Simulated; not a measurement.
# Charge state 0 of Mg_Sr in SrBr2 (Pnma), part 2 of 2

One charge state (0) of a substitutional impurity in SrBr2 (Pnma), run in a cell of 48 host atoms with 1 Sr taken out and 1 Mg put in.

Plane-wave PAW DFT, PBEsol; relaxation and single points of a defect supercell.

So far: Starting point; Relaxing the atoms, PBEsol.

## (3) Single point

Level of this step: plane-wave PAW DFT, PBEsol; single point of a neutral defect supercell on the structure relaxed with PBEsol.

This run also reports how far each state near the gap is spread.

q0.point/input.yaml reads:

```yaml
crystal:
  checkpoint: "../q0.relax.run"
  host: checkpoint
basis:
  ecutwfc: 420
  xc_grid: 2
hamiltonian:
  xc: pbesol
kpoints:
  mp_grid: { grid: [1, 1, 1] }
scf:
  occupations: { method: fixed }
  max_iter: 80
output:
  forces: true
  eigenvalues: true
  charged_corrections:
    epsilon: [3.26, 3.26, 3.29]
    static_epsilon: [6.43, 6.55, 6.35]
    defect_position: [0.690687, 0.649867, 0.70918]
  eigenstates: { localisation: true }
  populations: true
  band_densities: [{ bands: [v1, v1] }, { bands: [c1, c1] }]
  write_density: true
  write_potential: true
  volumetric_format: npy
checkpoint:
  read: "../q0.relax.run"
  write: "../q0.point.run"
  compress: false
  write_wavefunctions: false
  write_every: 100000
```

Launch:

```sh
dft run input.yaml --threads 4 --pin off --max-ram 6594MiB --backend cpu --events-out ev --progress --plain --runs-dir out
```

Numbers of over 12 decimals in the logs are rounded to 6 here.

Output:

```text
[...]
crystal.checkpoint: the structure is that of <dir>, a `relax` run, at its step 10: its result, under pbesol at a charge of 0 e; 48 atoms read, 0 with a starting moment; crystal.structure_sha256 for this input is
[...]
Crystal: 48 atoms, lattice volume = 1620.549 Å³
Basis set: ecut = 420 eV, 31671 PW (Γ), exchange–correlation on 200×200×200 points (8 copies of the dense FFT grid, shifted against one another)
Bands: 240, of which v1, the nominal top of the filled ones, is band 192 counted from 1 (191 counted from 0)
Symmetry: 1 space group operations
[...]
k-points: 1
[...]
SCF iter   1: F=—  HF=-141962.378816 eV  |F-HF|=—  |Δ(HF+E_count)|=         —  Δρ=9.48e-7  dr2=2.86e-8  ethr=2.36e-11  ⟨swp⟩=3.0  Hψ=586  notcnv=0
[...]
SCF iter   2: F=-141962.378816 eV  HF=-141962.378816 eV  |F-HF|=2.55e-8  |Δ(HF+E_count)|=   2.75e-8  Δρ=6.22e-7  dr2=1.35e-8  ethr=7.46e-12  ⟨swp⟩=8.0  Hψ=1468  notcnv=0
SCF 1 converged in 2 iterations: F = -141962.378816 eV  dr2 = 1.35e-8
[...]
SCF converged after 2 iterations
Free energy (F): -141962.378816 eV
[...]
Internal energy: -141962.378816 eV  (E = F + TS)
E sigma→0 (E₀):  -141962.378816 eV
Fermi energy:    2.799614 eV
[...]
--- Forces (eV/Å), atoms counted from 1 ---
  atom   1  Sr    -0.00285283    -0.00038669    -0.00348707
  atom   2  Sr     0.00360701     0.00449402     0.00220931
  [... 11 atoms left out ...]
  atom  14  Sr     0.00086612    -0.00000371    -0.00699583
  [... 1 atom left out ...]
  atom  16  Mg    -0.00190188     0.00056367    -0.01119570
  [... 3 atoms left out ...]
  atom  20  Br    -0.00041999     0.00066078     0.00482877
  atom  21  Br    -0.00261901    -0.00275301     0.00366194
  [... 1 atom left out ...]
  atom  23  Br    -0.00317811     0.00350375     0.00245870
  [... 10 atoms left out ...]
  atom  34  Br    -0.00080177     0.00061601     0.00549863
  [... 1 atom left out ...]
  atom  36  Br    -0.00129119    -0.00198581     0.00545283
  [... 3 atoms left out ...]
  atom  40  Br     0.00366069     0.00002794     0.00164719
  [... 3 atoms left out ...]
  atom  44  Br    -0.00324525    -0.00116041    -0.00222632
  [... 4 atoms left out ...]
  max |Σ_I F_I| component: 6.01e-5 eV/Å
--- Band table (eV) ---
[...]
--- Löwdin populations: 48 sites ---
  site symbol       q [e]
     0     Sr      8.4174
     1     Sr      8.4166
  [... 11 atoms left out ...]
    13     Sr      8.4103
  [... 1 atom left out ...]
    15     Mg      8.5731
  [... 3 atoms left out ...]
    19     Br      7.6567
    20     Br      7.6625
  [... 1 atom left out ...]
    22     Br      7.6624
  [... 10 atoms left out ...]
    33     Br      7.6637
  [... 1 atom left out ...]
    35     Br      7.6637
  [... 3 atoms left out ...]
    39     Br      7.6496
  [... 3 atoms left out ...]
    43     Br      7.6752
  [... 4 atoms left out ...]
  spilling = 0.009555 (of n_electrons = 384.000000)
--- Band densities, each state counted as filled ---
  window                                       electrons  max residual (eV)  cut levels
  bands: [v1, v1]                               2.000000             1.6e-9           0
  bands: [c1, c1]                               2.000000             1.9e-4           0
```

It took 6.9 s on 4 threads of Arm Neoverse V2, shared host; peak memory 1.7 GiB; 26 s of CPU time.

From eigenstates.tsv, first k-point; energies on the run's zero. The participation number counts the atoms that a state is spread over, of 48; bands count from 0.

```
spin  band  energy (eV)  occupation  participation  largest share on  share
both   186        2.473        2.00           14.2              Br34   0.11
both   187        2.512        2.00           20.8              Br40   0.12
both   188        2.529        2.00           18.3              Br47   0.11
both   189        2.571        2.00            8.6              Br44   0.20
both   190        2.650        2.00           22.7              Br44   0.08
both   191        2.800        2.00            6.6              Br44   0.35
both   192        6.851        0.00           21.1              Mg16   0.17
both   193        7.466        0.00           35.3              Mg16   0.08
both   194        7.699        0.00           39.3              Sr13   0.05
both   195        7.863        0.00           35.0               Sr1   0.05
both   196        7.968        0.00           22.2              Sr11   0.09
```

Under PBEsol at the zone centre alone, the highest filled state is spread over 7 of 48 atoms, and the lowest empty one, 4.05 eV above it, is spread over 21 of 48 atoms.

Valence electrons by atom (Löwdin), nearest atoms first, with the excess over far atoms of the same element, which can also hold differences between inequivalent host sites (the log counts sites from 0):

```
atom  distance from the centre (Å)  electrons  excess
Mg16                          0.34      8.573       -
Br36                          2.56      7.664  -0.010
Br34                          2.57      7.664  -0.010
Br40                          2.62      7.650  -0.024
Br20                          3.03      7.657  -0.017
Br21                          3.08      7.663  -0.011
Br23                          3.08      7.662  -0.011
Br44                          3.33      7.675   0.001
```

Smooth density of the highest filled band in the bc plane at fractional x = 0.693, through the centre, with atoms of Sr and Mg and Br within 0.45 Å of it.

Values in units of 1e-2 Å⁻³, 13 rows by 16 columns, each cell a mean:
```
0.0 0.0 0.0 0.0 0.0 0.0 0.0 0.0 0.0 0.1 0.1 0.2 0.0 0.0 0.0 0.0
0.0 0.0 0.0 0.0 0.0 0.0 0.0 0.0 0.0 0.1 0.6 1.2 0.1 0.0 0.0 0.0
0.1 0.1 0.0 0.0 0.0 0.0 0.0 0.0 0.0 0.0 0.1 0.2 0.8 1.7 0.1 0.1
0.7 2.2 0.9 0.5 0.0 0.0 0.0 0.0 0.0 0.0 0.0 0.0 1.4 4.4 0.4 0.2
0.3 1.4 1.5 1.1 0.1 0.0 0.0 0.0 0.1 0.0 0.0 0.1 0.3 0.3 0.1 0.1
0.0 0.0 0.1 0.1 0.0 0.0 0.0 0.1 0.1 0.1 0.0 0.1 0.5 0.4 0.0 0.1
0.1 0.0 0.0 0.0 0.0 0.0 0.0 0.0 0.0 0.0 0.0 0.2 0.2 0.0 0.0 0.0
0.0 0.0 0.1 0.2 0.0 0.0 0.0 0.0 0.0 0.0 0.0 0.0 0.0 0.0 0.0 0.0
0.0 0.0 0.1 0.1 0.0 0.0 0.0 0.0 0.0 0.0 0.0 0.0 0.0 0.0 0.0 0.0
0.0 0.0 0.0 0.0 0.1 0.1 0.0 0.0 0.0 0.1 0.0 0.0 0.0 0.0 0.0 0.0
0.0 0.0 0.0 0.0 0.0 0.0 0.0 0.0 0.1 0.2 0.2 0.1 0.0 0.0 0.0 0.0
0.1 0.0 0.0 0.0 0.0 0.0 0.0 0.0 0.0 0.0 0.1 0.0 0.0 0.0 0.0 0.1
0.2 0.1 0.0 0.0 0.0 0.0 0.0 0.0 0.0 0.0 0.0 0.0 0.0 0.0 0.0 0.1
```
Columns run along b (14.4 Å), rows up along c (14.4 Å). Atoms in or near the plane, at fractional coordinates: Sr at (0.49, 0.04), Sr at (0.98, 0.55), Sr at (0.15, 0.21), Mg at (0.63, 0.70), Br at (0.01, 0.07), Br at (0.51, 0.57), Br at (0.12, 0.68), Br at (0.62, 0.18).

Smooth density of the lowest empty band in the bc plane at fractional x = 0.693, through the centre, with atoms of Sr and Mg and Br within 0.45 Å of it.

Ten steps, logarithmic in the rise over the least value, from '0' (0.00 × 1e-2 Å⁻³) to '9' (3.15 × 1e-2 Å⁻³), each cell a mean:
```
11122222111112334421431133444333333333322
22233222222222333210000011112223233333322
01233322222222221012100125553011222233210
01233332222222210134302323443101111122210
11222222222222110122146787765432110001111
11000011111100110002579999998765310000011
10233320010000001123589999999986410110011
10243232012222221001368999989986420000011
22113321023344543126764689998763100000012
23210000123345555325677546776324431001321
21222111222344556654436631332145530111354
53111111222334456676642200111012112344324
11000001122233455667664322111111233455442
21100000112223344555655433222222333444433
11100000012222333222223333322222333332111
00111000112222222100101233332223333210010
00111011222222122222122233333332222210000
12210221122210000122222111112222211111111
22210343022210000011210122320222100112212
12221133112210000000100343452023222221111
21112110011111100000010134541023333321012
22101221100001222023212321111223333321134
33201121100000233225414554433333333332024
21001111100001244423532455444333333332211
```
Columns run along b (14.4 Å), rows up along c (14.4 Å). Atoms in or near the plane, at fractional coordinates: Sr at (0.49, 0.04), Sr at (0.98, 0.55), Sr at (0.15, 0.21), Mg at (0.63, 0.70), Br at (0.01, 0.07), Br at (0.51, 0.57), Br at (0.12, 0.68), Br at (0.62, 0.18).

Electrostatic potential energy in the bc plane at fractional x = 0.693, through the centre, with atoms of Sr and Mg and Br within 0.45 Å of it. With pseudopotentials it is smooth inside the atoms' cores, unlike the true potential.

Ten even steps from '0' (-69 eV) to '9' (10 eV), each cell a mean:
```
99999999999999999987567899999999999999999
89999999999999999999999999999999999999988
78899999999999999999999999878999999999887
78899999999999999988899999888999999999988
99999999999999999988999999999999999999999
99998999999888999999999877789999999999999
99841258998877789999999840048999999999999
99830005999877789999999873247999999999999
99985347999998899997668998888999999999988
58999999999999999972002699999998899998633
04899999999999999985101599999988899997300
04799999999999999999877899999999999998620
78899999999999999999999999999999999999987
99999999999999999988899999999999999999999
99999999999999999887788999999999999999999
99999999999999999988788999999999999999988
99999889999999999999899999999999999999999
99986335899999999999999999999999888999999
99983000379999889999999632479998877889999
99986200479999999999998500038998877889999
67999877889999999999999853358999988999986
01589999999999999875678999999999999999850
00389999999999998610016899999999999999972
77899999999999999730005899999999999999998
```
Columns run along b (14.4 Å; values clipped at the 3rd and 97th percentile), rows up along c (14.4 Å). Atoms in or near the plane, at fractional coordinates: Sr at (0.49, 0.04), Sr at (0.98, 0.55), Sr at (0.15, 0.21), Mg at (0.63, 0.70), Br at (0.01, 0.07), Br at (0.51, 0.57), Br at (0.12, 0.68), Br at (0.62, 0.18).

From the caveats of place-levels on the PBEsol run of this state at the zone centre alone, each cut to its opening words:

- charge 0: its only k-point is the zone centre, where a defect's energies can be off by tenths of an eV or more
- charge 0: its displacements don't fall off away from the defect: farther atoms stand 0.052 Å off the host's places

## (4) Summary of results

- charge: 0
- total moment: none, the run has no spin polarisation
- energy gained in the first finished relaxation of this state as set up: 0.82 eV, from the randomly displaced start
- largest displacement from the ideal sites: 0.50 Å
- neighbours of Mg16: Br 2.69, Br 2.69, Br 2.69, Br 2.78, Br 2.89, Br 2.89 Å
- move of Mg16 off its site: 0.34 Å
- highest filled state at the first k-point: spread over 7 of 48 atoms
- lowest empty state at the first k-point: 4.05 eV above it, spread over 21 of 48 atoms

At charge 0 the cell relaxes by 0.82 eV from its start (a figure that depends in part on that start) in its first finished relaxation; after the last one (PBEsol) atoms stand up to 0.50 Å from the ideal sites; at the first k-point the highest filled state is spread over 7 of 48 atoms and the lowest empty one lies 4.05 eV above it. place-levels (PBEsol) holds charge 0 at 0 μB, and puts (+1/0) at 0.00 eV (with band filling) and (0/−1) at 4.21 eV above the valence top, with a gap of 4.42 eV. The energy fell by 0.817 eV from the randomly displaced start; against the sites as typed, Br36 ends farthest off, by 0.50 Å, once the mean shift is taken out. Limits: sampling at the zone centre alone can move energies of charged and open-shell states by tenths of an eV or more in cells of this size; PBEsol makes the gap too small and tends to spread out bound carriers.

[Logs are printed without paths, hosts, clocks, repeated set-up lines and the standing remarks that a program may print on its own settings, such as how far it seeks lower states.]

[Hosts, paths, dates, database ids (printed as entryN), source tags and the programs' standing remarks are cut or masked in the printed files.]

[A defect's name tells the site on which it was built; relaxed atoms can leave that site.]

[For some hosts the program warned that the k-mesh of the response run may be too coarse for force constants and the static dielectric constant; such warnings are not shown here.]
